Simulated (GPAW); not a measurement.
Two runs on AlP (F-43m).

The database entry behind the starting cell differs from later determinations by our own check (0.1 to 0.3 % short, probably kX units), so it need not match the best structure at ambient conditions.

```cif
data_structure
_symmetry_space_group_name_H-M 'P 1'
_symmetry_Int_Tables_number 1
_cell_length_a 3.8544
_cell_length_b 3.8544
_cell_length_c 3.8544
_cell_angle_alpha 60.000
_cell_angle_beta 60.000
_cell_angle_gamma 60.000
_cell_volume 40.49
loop_
_atom_site_label
_atom_site_type_symbol
_atom_site_fract_x
_atom_site_fract_y
_atom_site_fract_z
_atom_site_occupancy
Al1 Al 0.00000 0.00000 0.00000 1
P2 P 0.25000 0.25000 0.25000 1
```

The cell and positions come from the Crystallography Open Database and are kept as given unless a step says otherwise.

The first (GPAW, G0W0 on PBE, PAW, 4×4×4 mesh, 168 bands, screening to 150 eV, Godby-Needs plasmon pole) moved the gap on the mesh from 1.57 eV to 2.34 eV.

Q: What gap does the second give (GPAW, one-shot HSE06 on PBE, PAW, 4×4×4 mesh, static)?

2.33 eV, that is −0.004 eV from the first. A hybrid holds a fixed share of exchange, and no screening is computed.

The 4×4×4 mesh is coarse for this cell, which bears on the long-range parts of exchange and screening.

Measured cost of this study's runs, whether or not they are used above (GPAW, AlP, 2 atoms, cutoff 450 eV), all on 4 MPI ranks of Arm Neoverse V1, shared host:

| run | level | k-mesh | bands | screening cutoff | frequencies | wall time |
| --- | --- | --- | --- | --- | --- | --- |
| SCF | PBE | 8×8×8 | – | – | – | 4.4 s |
| states at fixed density | PBE | 4×4×4 | 373 | – | – | 5.5 s |
| G0W0 | PBE | 4×4×4 | 168 | 150 eV | plasmon pole | 29 s |
| hybrid levels | HSE06 on PBE | 4×4×4 | – | – | – | 2.9 s |

Each time is that of one step. Some steps read the files of earlier runs, which need not all be listed here.

[Paths, hosts, dates, memory and timing lines, banners, echoed tables and standing remarks are left out of the program output.]

[Logs are printed without paths, hosts, clocks, repeated set-up lines and the standing remarks that a program may print on its own settings, such as how far it seeks lower states.]

[Runs of the session that timed out or met a known fault of the program may be left out.]

[Hosts, paths, dates, database ids (printed as entryN), source tags and the programs' standing remarks are cut or masked in the printed files.]
